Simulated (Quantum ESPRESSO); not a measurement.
## CsCaH3 (Pm-3m): how dense a q mesh

How many wavevectors do the phonons of CsCaH3 (Pm-3m) need?

Method: DFT LDA, scalar-relativistic, plane waves, GBRV ultrasoft pseudopotentials, in Quantum ESPRESSO 7.5.

Most raw output is cut from this account.

### Step 1. The starting structure

It takes space group Pm-3m (No. 221, cubic). Conventional cell: a = 4.621 Å, b = 4.621 Å, c = 4.621 Å, α = 90.00°, β = 90.00°, γ = 90.00°. Cs has 12 H at 3.27 Å nearest. Nearest to Ca lie 6 H at 2.31 Å. H has 2 Ca at 2.31 Å and 8 H at 3.27 Å and 4 Cs at 3.27 Å nearest. Farther neighbours are not listed.

### Step 2. A first look

Before anything dear is run, a loose run with smearing shows whether this is a metal and how far the cell is from rest.

Input file probe.in:

```
&CONTROL
  calculation = 'scf'
  prefix      = 'x'
  outdir      = './tmp'
  pseudo_dir  = './pseudo'
  tprnfor     = .true.
  tstress     = .true.
  verbosity   = 'high'
/
&SYSTEM
  ibrav       = 1
  celldm(1)   = 8.73277591
  nat         = 5
  ntyp        = 3
  ecutwfc     = 40.0
  ecutrho     = 240.0
  occupations = 'smearing'
  smearing    = 'gaussian'
  degauss     = 0.01
/
&ELECTRONS
  conv_thr         = 1.0d-07
  mixing_beta      = 0.7
  electron_maxstep = 100
/
ATOMIC_SPECIES
 Cs    132.9055  Cs.upf
 Ca     40.0780  Ca.upf
 H       1.0080  H.upf
ATOMIC_POSITIONS crystal
 Cs     0.000000000   0.000000000   0.000000000
 Ca     0.500000000   0.500000000   0.500000000
 H      0.500000000   0.000000000   0.500000000
 H      0.000000000   0.500000000   0.500000000
 H      0.500000000   0.500000000   0.000000000
K_POINTS automatic
 4 4 4 0 0 0
```

Run with:

```sh
> OMP_NUM_THREADS=1 mpirun -n 4 pw.x -nk 4 -in probe.in > probe.out
```

The job ended after 3.3 s (4 MPI ranks of Arm Neoverse V2, shared host; 13 s of CPU time).

Read from the output:

```yaml
volume_per_atom: 19.74 Å³
pressure: -2.397 GPa
gap_on_the_k_mesh: 2.810 eV
```

A gap of 2.8 eV opens on this mesh, so the crystal is taken as an insulator; the start stands at -2.4 GPa.

### Step 3. Relaxing the cell and atoms

Frequencies change by per cents with a per cent of volume, so the structure is first brought to rest at this level of theory.

Input file relax.in:

```
&CONTROL
  calculation   = 'vc-relax'
  prefix        = 'x'
  outdir        = './tmp'
  pseudo_dir    = './pseudo'
  tprnfor       = .true.
  tstress       = .true.
  forc_conv_thr = 2.0d-05
  etot_conv_thr = 1.0d-07
  nstep         = 40
/
&SYSTEM
  ibrav       = 1
  celldm(1)   = 8.73277591
  nat         = 5
  ntyp        = 3
  ecutwfc     = 40.0
  ecutrho     = 240.0
  occupations = 'fixed'
  nbnd        = 13
/
&ELECTRONS
  conv_thr         = 1.0d-11
  mixing_beta      = 0.7
  electron_maxstep = 100
/
&IONS
/
&CELL
  press_conv_thr = 0.1
/
ATOMIC_SPECIES
 Cs    132.9055  Cs.upf
 Ca     40.0780  Ca.upf
 H       1.0080  H.upf
ATOMIC_POSITIONS crystal
 Cs     0.000000000   0.000000000   0.000000000
 Ca     0.500000000   0.500000000   0.500000000
 H      0.500000000   0.000000000   0.500000000
 H      0.000000000   0.500000000   0.500000000
 H      0.500000000   0.500000000   0.000000000
K_POINTS automatic
 4 4 4 0 0 0
```

Run with:

```sh
> OMP_NUM_THREADS=1 mpirun -n 4 pw.x -nk 4 -in relax.in > relax.out
```

Elapsed: 21 s, on 4 MPI ranks.

Step by step:

| step | energy less that of the first step (eV) | largest force (eV/Å) | pressure (GPa) | volume (Å³) |
| --- | --- | --- | --- | --- |
| 1 | 0.0000 | 0.0000 | -2.41 | 98.69 |
| 2 | -0.0171 | 0.0000 | -2.17 | 97.48 |
| 3 | -0.0390 | 0.0000 | -1.78 | 95.69 |
| 4 | -0.0632 | 0.0000 | -1.15 | 93.05 |
| 5 | -0.0778 | 0.0000 | -0.04 | 89.18 |
| 6 | -0.0778 | 0.0000 | 0.00 | 89.05 |
| 7 | -0.0778 | 0.0000 | 0.00 | 89.05 |
| 8 | -0.0774 | 0.0000 | 0.01 | 89.05 |

| conventional cell, symmetrised | before | after | change |
| --- | --- | --- | --- |
| a (Å) | 4.621 | 4.466 | -3.4 % |
| b (Å) | 4.621 | 4.466 | -3.4 % |
| c (Å) | 4.621 | 4.466 | -3.4 % |
| volume (Å³/atom) | 19.74 | 17.81 | -9.8 % |

The relaxed structure:

```xyz
5
Lattice="4.4657 0.0000 0.0000 0.0000 4.4657 0.0000 0.0000 0.0000 4.4657" Properties=species:S:1:pos:R:3 pbc="T T T"
Cs    0.0000    0.0000    0.0000
Ca    2.2328    2.2328    2.2328
H     2.2328    0.0000    2.2328
H     0.0000    2.2328    2.2328
H     2.2328    2.2328    0.0000
```

The last row of the table of steps is pw.x's closing run on a basis chosen anew for the final cell, so its energy can jump.

Numbers from this step:

| Property | Result |
| --- | --- |
| volume per atom | 17.81 Å³ |
| pressure | 0.005 GPa |
| gap on the k-mesh | 2.665 eV |

The volume changes by -9.8 % from the cell with which this run began.

### Step 4. Self-consistent run for the response

Perturbation theory inherits every error of the wavefunctions, so the threshold is set near the limit of the arithmetic. With a gap, occupations are fixed, which also allows the response to an electric field.

Input file scf.in:

```
&CONTROL
  calculation = 'scf'
  prefix      = 'x'
  outdir      = './tmp'
  pseudo_dir  = './pseudo'
  tprnfor     = .true.
  tstress     = .true.
/
&SYSTEM
  ibrav       = 1
  celldm(1)   = 8.43887366
  nat         = 5
  ntyp        = 3
  ecutwfc     = 40.0
  ecutrho     = 240.0
  occupations = 'fixed'
  nbnd        = 13
/
&ELECTRONS
  conv_thr         = 1.0d-12
  mixing_beta      = 0.7
  electron_maxstep = 100
/
ATOMIC_SPECIES
 Cs    132.9055  Cs.upf
 Ca     40.0780  Ca.upf
 H       1.0080  H.upf
ATOMIC_POSITIONS crystal
 Cs     0.000000000   0.000000000   0.000000000
 Ca     0.500000000   0.500000000   0.500000000
 H      0.500000000   0.000000000   0.500000000
 H      0.000000000   0.500000000   0.500000000
 H      0.500000000   0.500000000   0.000000000
K_POINTS automatic
 4 4 4 0 0 0
```

Run with:

```sh
> OMP_NUM_THREADS=1 mpirun -n 4 pw.x -nk 4 -in scf.in > scf.out
```

Run time: 3.8 s. Hardware: 4 MPI ranks.

The cell stands at 0.005 GPa, close enough for phonons.

### Step 5. Linear response on the mesh

Linear response treats each wavevector in the unit cell, with no supercell; the 2×2×2 mesh fixes the range of the force constants to be had.

Input file ph.in:

```
phonons
&INPUTPH
  prefix = 'x'
  outdir = './tmp'
  fildyn = 'x.dyn'
  tr2_ph = 1.0d-18
  epsil  = .true.
  ldisp  = .true.
  nq1    = 2
  nq2    = 2
  nq3    = 2
/
```

Run with:

```sh
> OMP_NUM_THREADS=1 mpirun -n 4 ph.x -nk 4 -in ph.in > ph.out
```

The job ended after 8.2 min (4 MPI ranks; 33 min of CPU time).

This step gave:

```
miss of the charge sum rule                                        : 0.01988 e
largest acoustic frequency at the zone centre before the sum rule  : -4.41 cm⁻¹
highest optical zone-centre mode (no LO-TO term)                   : 1114 cm⁻¹
lowest optical zone-centre mode                                    : 117.1 cm⁻¹
mean high-frequency dielectric constant                            : 3.888
largest Born charge in size (third of the trace)                   : 1.928 e
lowest mode on the q mesh (acoustic ones at the zone centre apart) : 58.38 cm⁻¹
```

Frequencies (cm⁻¹) at each irreducible wavevector; negative means imaginary. Frequencies by wavevector:

| q (fractions) | star | mode 1 | mode 2 | mode 3 | mode 4 | mode 13 | mode 14 | mode 15 |
| --- | --- | --- | --- | --- | --- | --- | --- | --- |
| 0 0 0 | 1 | -4.41 | -4.41 | -4.41 | 117.1 | 1114 | 1114 | 1114 |
| 0 0 -0.5 | 3 | 59.54 | 59.54 | 74.9 | 111.8 | 1114 | 1114 | 1236 |
| 0 -0.5 -0.5 | 3 | 58.38 | 63.2 | 63.2 | 121.7 | 1112 | 1141 | 1281 |
| -0.5 -0.5 -0.5 | 1 | 68.61 | 68.61 | 68.61 | 207.9 | 1142 | 1142 | 1302 |

Optical modes; normalised displacements of the dynamical-matrix file. The modes at Γ (shares of kinetic energy by element, %):

| mode | frequency (cm⁻¹) | symmetry | Cs % | Ca % | H % |
| --- | --- | --- | --- | --- | --- |
| 1 | 117.1 | T1u | 24 | 73 | 2 |
| 2 | 117.1 | T1u | 24 | 73 | 2 |
| 3 | 117.1 | T1u | 24 | 73 | 2 |
| 4 | 430.5 | T2u | 0 | 0 | 100 |
| 5 | 430.5 | T2u | 0 | 0 | 100 |
| 6 | 430.5 | T2u | 0 | 0 | 100 |
| 7 | 459.5 | T1u | 0 | 2 | 98 |
| 8 | 459.5 | T1u | 0 | 2 | 98 |
| 9 | 459.5 | T1u | 0 | 2 | 98 |
| 10 | 1114.5 | T1u | 0 | 2 | 98 |
| 11 | 1114.5 | T1u | 0 | 2 | 98 |
| 12 | 1114.5 | T1u | 0 | 2 | 98 |

Displacements in mode 3 (117.1 cm⁻¹), the largest set to 1:
```
Cs1 -0.32  0.04  0.04
Ca2  1.00 -0.14 -0.14
H3   0.53 -0.12 -0.07
H4   0.87 -0.07 -0.07
H5   0.53 -0.07 -0.12
```

Displacements in mode 7 (459.5 cm⁻¹), the largest set to 1:
```
Cs1  0.01  0.00  0.00
Ca2  0.03 -0.01  0.00
H3  -1.00  0.01 -0.07
H4  -0.07  0.15 -0.07
H5  -1.00  0.15 -0.01
```

Born charge (rows field, columns displacement), before the sum rule (e), principal values of the symmetric part by kind of site:

| atom | atoms with these values | low | middle | high | mean |
| --- | --- | --- | --- | --- | --- |
| Cs1 | 1 | 1.09 | 1.09 | 1.09 | 1.09 |
| Ca2 | 1 | 1.93 | 1.93 | 1.93 | 1.93 |
| H3 | 3 | -1.10 | -0.97 | -0.97 | -1.01 |

In full for Cs1:

```
1.09 0.00 0.00
0.00 1.09 0.00
0.00 0.00 1.09
```

High-frequency dielectric tensor:

```
3.89 0.00 0.00
0.00 3.89 0.00
0.00 0.00 3.89
```

The acoustic modes at Γ come out as far as 4.4 cm⁻¹ from zero, where they should vanish, a small numerical error; the Born charges miss their sum rule by 0.020 e, which is good.

### Step 6. Fourier transform to real space

The dynamical matrices of the mesh are Fourier-transformed to force constants in real space, after the long-range dipole part is taken out.

Input file q2r.in:

```
&INPUT
  fildyn = 'x.dyn'
  zasr   = 'simple'
  flfrc  = 'x.fc'
/
```

Run with:

```sh
> q2r.x < q2r.in > q2r.out
```

Wall time 0.49 s (1 thread).

### Step 7. Dispersion

From the force constants any wavevector is cheap; points of the mesh come back as solved, but for the sum rule and, in polar crystals, the LO-TO term at Γ; the rest is interpolation.

Input file matdyn.in:

```
&INPUT
  asr              = 'simple'
  flfrc            = 'x.fc'
  flfrq            = 'x.freq'
  flvec            = 'x.modes'
  q_in_band_form   = .true.
  q_in_cryst_coord = .true.
/
8
  0.0000000   0.0000000   0.0000000  12  ! GAMMA
  0.0000000   0.5000000   0.0000000  12  ! X
  0.5000000   0.5000000   0.0000000  12  ! M
  0.0000000   0.0000000   0.0000000  12  ! GAMMA
  0.5000000   0.5000000   0.5000000  12  ! R
  0.0000000   0.5000000   0.0000000   1  ! X
  0.5000000   0.5000000   0.5000000  12  ! R
  0.5000000   0.5000000   0.0000000   1  ! M
```

Run with:

```sh
> matdyn.x -in matdyn.in > matdyn.out
```

Wall time 0.59 s (1 thread).

Numbers from this step:

```yaml
lowest_frequency_on_the_path: 0 cm⁻¹
```

Matdyn.x, sum rule simple. The phonon branches at the labelled points (cm⁻¹):

| point | branch 1 | branch 2 | branch 3 | branch 4 | branch 12 | branch 13 | branch 14 | branch 15 |
| --- | --- | --- | --- | --- | --- | --- | --- | --- |
| Γ | 0 | 0 | 0 | 117 | 680 | 1115 | 1115 | 1199 |
| halfway | 42 | 42 | 60 | 115 | 696 | 1114 | 1114 | 1217 |
| X | 60 | 60 | 75 | 112 | 712 | 1114 | 1114 | 1236 |
| halfway | 59 | 62 | 67 | 118 | 699 | 1113 | 1131 | 1256 |
| M | 58 | 63 | 63 | 122 | 705 | 1113 | 1141 | 1281 |
| halfway | 52 | 53 | 67 | 117 | 694 | 1114 | 1126 | 1234 |
| Γ | 0 | 0 | 0 | 117 | 680 | 1115 | 1115 | 1199 |
| halfway | 59 | 59 | 65 | 165 | 677 | 1128 | 1128 | 1248 |
| R | 69 | 69 | 69 | 208 | 594 | 1142 | 1142 | 1303 |
| halfway | 61 | 64 | 66 | 167 | 665 | 1129 | 1133 | 1269 |
| X | 60 | 60 | 75 | 112 | 712 | 1114 | 1114 | 1236 |
| jump to R | 69 | 69 | 69 | 208 | 594 | 1142 | 1142 | 1303 |
| halfway | 64 | 66 | 66 | 172 | 651 | 1131 | 1141 | 1288 |
| M | 58 | 63 | 63 | 122 | 705 | 1113 | 1141 | 1281 |

All branches are real along the path.

### Step 8. Density of states

Sums over the zone need many more wavevectors than were solved, so the interpolation is sampled on a dense mesh.

Input file matdyn.in:

```
&INPUT
  asr    = 'simple'
  flfrc  = 'x.fc'
  dos    = .true.
  fldos  = 'x.dos'
  nk1    = 10
  nk2    = 10
  nk3    = 10
  deltaE = 1.0
/
```

Run with:

```sh
> matdyn.x -in matdyn.in > matdyn.out
```

The job ended after 14 s (1 thread).

Numbers from this step:

| Quantity | Value |
| --- | --- |
| share of modes beyond 3i cm⁻¹ on the dense interpolated mesh | 0 |
| zero-point energy per atom | 90.19 meV |
| heat capacity at 300 K | 16.42 J/(mol atoms K) |
| vibrational entropy at 300 K | 21.18 J/(mol atoms K) |

The phonon density of states has structure finer than the step of the table below, so its rows give means over 50 cm⁻¹, whole bins alone (the curve runs from 0 to 1296 cm⁻¹). Peaks (cm⁻¹: height): total 64.0: 0.204, 192.0: 0.0565, 696.0: 0.0429, 1120.0: 0.0897; Ca 120.0: 0.0398, 192.0: 0.0545; Cs 64.0: 0.200; H 440.0: 0.0417, 696.0: 0.0424, 1120.0: 0.0885, 1240.0: 0.0160.

Tetrahedra. Phonon density of states against wavenumber; means over each step; values in 1/cm⁻¹/cell:

| wavenumber (cm⁻¹) | total | Ca | Cs | H |
| --- | --- | --- | --- | --- |
| 50 | 0.0586 | 0.00180 | 0.0567 | 9.8e-5 |
| 100 | 0.00968 | 0.00770 | 0.00177 | 2.1e-4 |
| 150 | 0.0269 | 0.0253 | 1.0e-3 | 5.7e-4 |
| 200 | 0.0246 | 0.0238 | 4.2e-4 | 4.0e-4 |
| 250 | 0 | 0 | 0 | 0 |
| 300 | 0 | 0 | 0 | 0 |
| 350 | 5.2e-5 | 0 | 0 | 5.2e-5 |
| 400 | 0.0121 | 2.5e-5 | 0 | 0.0121 |
| 450 | 0.0348 | 1.8e-4 | 4.6e-6 | 0.0346 |
| 500 | 0.0287 | 2.5e-4 | 5.0e-6 | 0.0284 |
| 550 | 0.0197 | 8.4e-5 | 0 | 0.0196 |
| 600 | 0.00515 | 7.3e-6 | 0 | 0.00514 |
| 650 | 0.00413 | 2.0e-5 | 3.0e-7 | 0.00411 |
| 700 | 0.0152 | 1.8e-4 | 9.3e-6 | 0.0151 |
| 750 | 0 | 0 | 0 | 0 |
| 800 | 0 | 0 | 0 | 0 |
| 850 | 0 | 0 | 0 | 0 |
| 900 | 0 | 0 | 0 | 0 |
| 950 | 0 | 0 | 0 | 0 |
| 1000 | 0 | 0 | 0 | 0 |
| 1050 | 0 | 0 | 0 | 0 |
| 1100 | 0.0209 | 2.9e-4 | 0 | 0.0206 |
| 1150 | 0.0194 | 1.2e-4 | 0 | 0.0193 |
| 1200 | 0.00234 | 3.6e-5 | 0 | 0.00230 |
| 1250 | 0.0139 | 7.0e-5 | 0 | 0.0139 |

Harmonic thermodynamic functions per atom, summed over the density of states scaled to three modes an atom; melting is ignored. Thermodynamic functions:

| T (K) | F_vib (meV/atom) | S (J/mol-atom/K) | C_V (J/mol-atom/K) |
| --- | --- | --- | --- |
| 0 | 90.19 | 0 | 0 |
| 50 | 89.62 | 3.256 | 5.067 |
| 100 | 86.68 | 7.896 | 8.37 |
| 200 | 74.57 | 15.21 | 13.07 |
| 300 | 55.61 | 21.18 | 16.42 |
| 400 | 30.96 | 26.24 | 18.7 |
| 500 | 1.46 | 30.59 | 20.27 |
| 600 | -32.25 | 34.39 | 21.37 |
| 700 | -69.67 | 37.75 | 22.14 |
| 800 | -110.4 | 40.74 | 22.7 |
| 900 | -154 | 43.44 | 23.12 |
| 1000 | -200.3 | 45.9 | 23.43 |

At 300 K the heat capacity has reached 66 % of the Dulong-Petit value.

### Step 9. Zone-centre analysis

A rigid shift of the crystal must cost nothing, but grids and finite bases break this; the acoustic sum rule is imposed before the matrix is diagonalised again. With Born charges the intensities follow, and the static dielectric tensor.

Input file dynmat.in:

```
&INPUT
  fildyn = 'x.dyn1'
  asr    = 'simple'
  lperm  = .true.
/
```

Run with:

```sh
> dynmat.x -in dynmat.in > dynmat.out
```

Wall time 0.47 s (1 thread).

Numbers from this step:

```
highest optical zone-centre mode (no LO-TO term) : 1115 cm⁻¹
lowest optical zone-centre mode                  : 117.3 cm⁻¹
mean static dielectric constant                  : 9.953
```

Zone-centre frequencies as printed; negative means imaginary. Modes:

| mode | frequency (cm⁻¹) |
| --- | --- |
| 1 | 0 |
| 2 | 0 |
| 3 | 0 |
| 4 | 117.3 |
| 5 | 117.3 |
| 6 | 117.3 |
| 7 | 430.5 |
| 8 | 430.5 |
| 9 | 430.5 |
| 10 | 459.5 |
| 11 | 459.5 |
| 12 | 459.5 |
| 13 | 1115 |
| 14 | 1115 |
| 15 | 1115 |

Degenerate modes summed, no LO-TO term. Infrared lines, with heights relative to the strongest:

| position (cm⁻¹) | lines merged | label | IR intensity, relative |
| --- | --- | --- | --- |
| 117 | 3 | T1u | 0.1 |
| 431 | 3 | T2u | 0.0 |
| 459 | 3 | T1u | 100 |
| 1115 | 3 | T1u | 50 |

Static dielectric tensor (ions relaxed, fixed cell):

```
9.95 0.00 0.00
0.00 9.95 0.00
0.00 0.00 9.95
```

The rule moves no optical mode by more than 0.3 cm⁻¹.

### Step 10. The LO-TO splitting (1 0 0)

A longitudinal polar mode sets up a macroscopic field that stiffens it; the term hangs on the direction from which q goes to zero.

Input file dynmat.in:

```
&INPUT
  fildyn = 'x.dyn1'
  asr    = 'simple'
  q(1)   = 1.0
  q(2)   = 0.0
  q(3)   = 0.0
/
```

Run with:

```sh
> dynmat.x -in dynmat.in > dynmat.out
```

It took 0.48 s on 1 thread.

This step gave:

- highest mode moved by the LO-TO term: 1199 cm⁻¹

Zone-centre frequencies as printed; negative means imaginary. Modes:

| mode | frequency (cm⁻¹) |
| --- | --- |
| 1 | 0 |
| 2 | 0 |
| 3 | 0 |
| 4 | 117.3 |
| 5 | 117.3 |
| 6 | 117.9 |
| 7 | 430.5 |
| 8 | 430.5 |
| 9 | 430.5 |
| 10 | 459.5 |
| 11 | 459.5 |
| 12 | 679.6 |
| 13 | 1115 |
| 14 | 1115 |
| 15 | 1199 |

The field moves 3 modes; the highest of them now lies at 1199 cm⁻¹, where the highest that moved away lay at 1115.

### Step 11. Linear response on the mesh, q mesh 1×1×1

Linear response treats each wavevector in the unit cell, with no supercell; the 1×1×1 mesh fixes the range of the force constants to be had.

It starts from a fresh copy of the ground state of step 4.

ph.in: that of step 5 with these lines changed.

```diff
@@ -8,5 +8,5 @@
   ldisp  = .true.
-  nq1    = 2
-  nq2    = 2
-  nq3    = 2
+  nq1    = 1
+  nq2    = 1
+  nq3    = 1
 /
```

Run with:

```sh
> OMP_NUM_THREADS=1 mpirun -n 4 ph.x -nk 4 -in ph.in > ph.out
```

The job ended after 2.1 min (4 MPI ranks).

Read from the output:

```yaml
highest_optical_zone_centre_mode_no_lo_to_term: 1114 cm⁻¹
lowest_optical_zone_centre_mode: 117.1 cm⁻¹
lowest_mode_on_the_q_mesh_acoustic_ones_at_the_zone_centre_apart: 117.1 cm⁻¹
```

Frequencies (cm⁻¹) at each irreducible wavevector; negative means imaginary. Frequencies by wavevector:

| q (fractions) | star | mode 1 | mode 2 | mode 3 | mode 4 | mode 13 | mode 14 | mode 15 |
| --- | --- | --- | --- | --- | --- | --- | --- | --- |
| 0 0 0 | 1 | -4.41 | -4.41 | -4.41 | 117.1 | 1114 | 1114 | 1114 |

### Step 12. Force constants in real space, q mesh 1×1×1

q2r.in is that of step 6.

Run with:

```sh
> q2r.x < q2r.in > q2r.out
```

It took 0.48 s on 1 thread.

### Step 13. Interpolated phonon bands, q mesh 1×1×1

Input file matdyn.in:

```
&INPUT
  asr              = 'simple'
  flfrc            = 'x.fc'
  flfrq            = 'x.freq'
  flvec            = 'x.modes'
  q_in_band_form   = .true.
  q_in_cryst_coord = .true.
/
8
  0.0000000   0.0000000   0.0000000  12  ! GAMMA
  0.0000000   0.5000000   0.0000000  12  ! X
  0.5000000   0.5000000   0.0000000  12  ! M
  0.0000000   0.0000000   0.0000000  12  ! GAMMA
  0.5000000   0.5000000   0.5000000  12  ! R
  0.0000000   0.5000000   0.0000000   1  ! X
  0.5000000   0.5000000   0.5000000  12  ! R
  0.5000000   0.5000000   0.0000000   1  ! M
```

Run with:

```sh
> matdyn.x -in matdyn.in > matdyn.out
```

It took 0.49 s on 1 thread.

Matdyn.x, sum rule simple. Phonon branches along the path, in cm⁻¹:

| point | branch 1 | branch 2 | branch 3 | branch 4 | branch 12 | branch 13 | branch 14 | branch 15 |
| --- | --- | --- | --- | --- | --- | --- | --- | --- |
| Γ | 0 | 0 | 0 | 117 | 680 | 1115 | 1115 | 1199 |
| halfway | 41 | 41 | 53 | 115 | 670 | 1114 | 1114 | 1193 |
| X | 60 | 60 | 64 | 111 | 646 | 1113 | 1113 | 1184 |
| halfway | 61 | 61 | 64 | 116 | 637 | 1107 | 1113 | 1181 |
| M | 62 | 62 | 65 | 120 | 616 | 1102 | 1112 | 1172 |
| halfway | 52 | 56 | 58 | 115 | 660 | 1108 | 1113 | 1191 |
| Γ | 0 | 0 | 0 | 117 | 680 | 1115 | 1115 | 1199 |
| halfway | 59 | 59 | 61 | 155 | 651 | 1108 | 1108 | 1188 |
| R | 62 | 62 | 64 | 190 | 598 | 1102 | 1102 | 1162 |
| halfway | 61 | 61 | 64 | 156 | 629 | 1106 | 1108 | 1179 |
| X | 60 | 60 | 64 | 111 | 646 | 1113 | 1113 | 1184 |
| jump to R | 62 | 62 | 64 | 190 | 598 | 1102 | 1102 | 1162 |
| halfway | 62 | 62 | 65 | 160 | 611 | 1102 | 1107 | 1170 |
| M | 62 | 62 | 65 | 120 | 616 | 1102 | 1112 | 1172 |

### Step 14. Density of states, q mesh 1×1×1

Input file matdyn.in:

```
&INPUT
  asr    = 'simple'
  flfrc  = 'x.fc'
  dos    = .true.
  fldos  = 'x.dos'
  nk1    = 10
  nk2    = 10
  nk3    = 10
  deltaE = 1.0
/
```

Run with:

```sh
> matdyn.x -in matdyn.in > matdyn.out
```

The job ended after 12 s (1 thread).

The phonon density of states has structure finer than the step of the table below, so its rows give means over 50 cm⁻¹, whole bins alone (the curve runs from 0 to 1200 cm⁻¹). Peaks (cm⁻¹: height): total 64.0: 0.206, 120.0: 0.0700, 448.0: 0.235, 1112.0: 0.164; Ca 120.0: 0.0633, 184.0: 0.0552; Cs 64.0: 0.205; H 448.0: 0.234, 1112.0: 0.161, 1184.0: 0.0563.

Tetrahedra. Phonon density of states against wavenumber; means over each step; values in 1/cm⁻¹/cell:

| wavenumber (cm⁻¹) | total | Ca | Cs | H |
| --- | --- | --- | --- | --- |
| 50 | 0.0548 | 0.00121 | 0.0535 | 1.4e-4 |
| 100 | 0.0122 | 0.0111 | 7.9e-4 | 3.0e-4 |
| 150 | 0.0306 | 0.0293 | 6.5e-4 | 6.0e-4 |
| 200 | 0.0181 | 0.0178 | 1.6e-5 | 2.9e-4 |
| 250 | 0 | 0 | 0 | 0 |
| 300 | 0 | 0 | 0 | 0 |
| 350 | 0 | 0 | 0 | 0 |
| 400 | 8.0e-4 | 1.0e-7 | 0 | 8.0e-4 |
| 450 | 0.0962 | 3.6e-4 | 2.6e-5 | 0.0958 |
| 500 | 0 | 0 | 0 | 0 |
| 550 | 0 | 0 | 0 | 0 |
| 600 | 0.00244 | 3.6e-5 | 2.7e-6 | 0.00240 |
| 650 | 0.0169 | 2.5e-4 | 2.5e-5 | 0.0167 |
| 700 | 6.3e-4 | 7.1e-6 | 1.0e-6 | 6.2e-4 |
| 750 | 0 | 0 | 0 | 0 |
| 800 | 0 | 0 | 0 | 0 |
| 850 | 0 | 0 | 0 | 0 |
| 900 | 0 | 0 | 0 | 0 |
| 950 | 0 | 0 | 0 | 0 |
| 1000 | 0 | 0 | 0 | 0 |
| 1050 | 0 | 0 | 0 | 0 |
| 1100 | 0.0410 | 4.3e-4 | 0 | 0.0406 |
| 1150 | 0.00229 | 1.1e-5 | 0 | 0.00228 |

### Step 15. The two compared: q mesh 2x2x2 and q mesh 1x1x1

Numbers from this step:

| Property | Result |
| --- | --- |
| root-mean-square difference on the path | 45.9 cm⁻¹ |
| largest difference on the path | 148.2 cm⁻¹ |

The two runs side by side. Further quantities:

| quantity | q mesh 2x2x2 | q mesh 1x1x1 |
| --- | --- | --- |
| CPU time (s, shared host) | 2000 | 530 |

(Part 1 of 2 ends here.)

[Host names and launcher messages were left out of these logs when they were recorded.]

[Logs are printed without paths, hosts, clocks, repeated set-up lines and the standing remarks that a program may print on its own settings, such as how far it seeks lower states.]

[Hosts, paths, dates, database ids (printed as entryN), source tags and the programs' standing remarks are cut or masked in the printed files.]
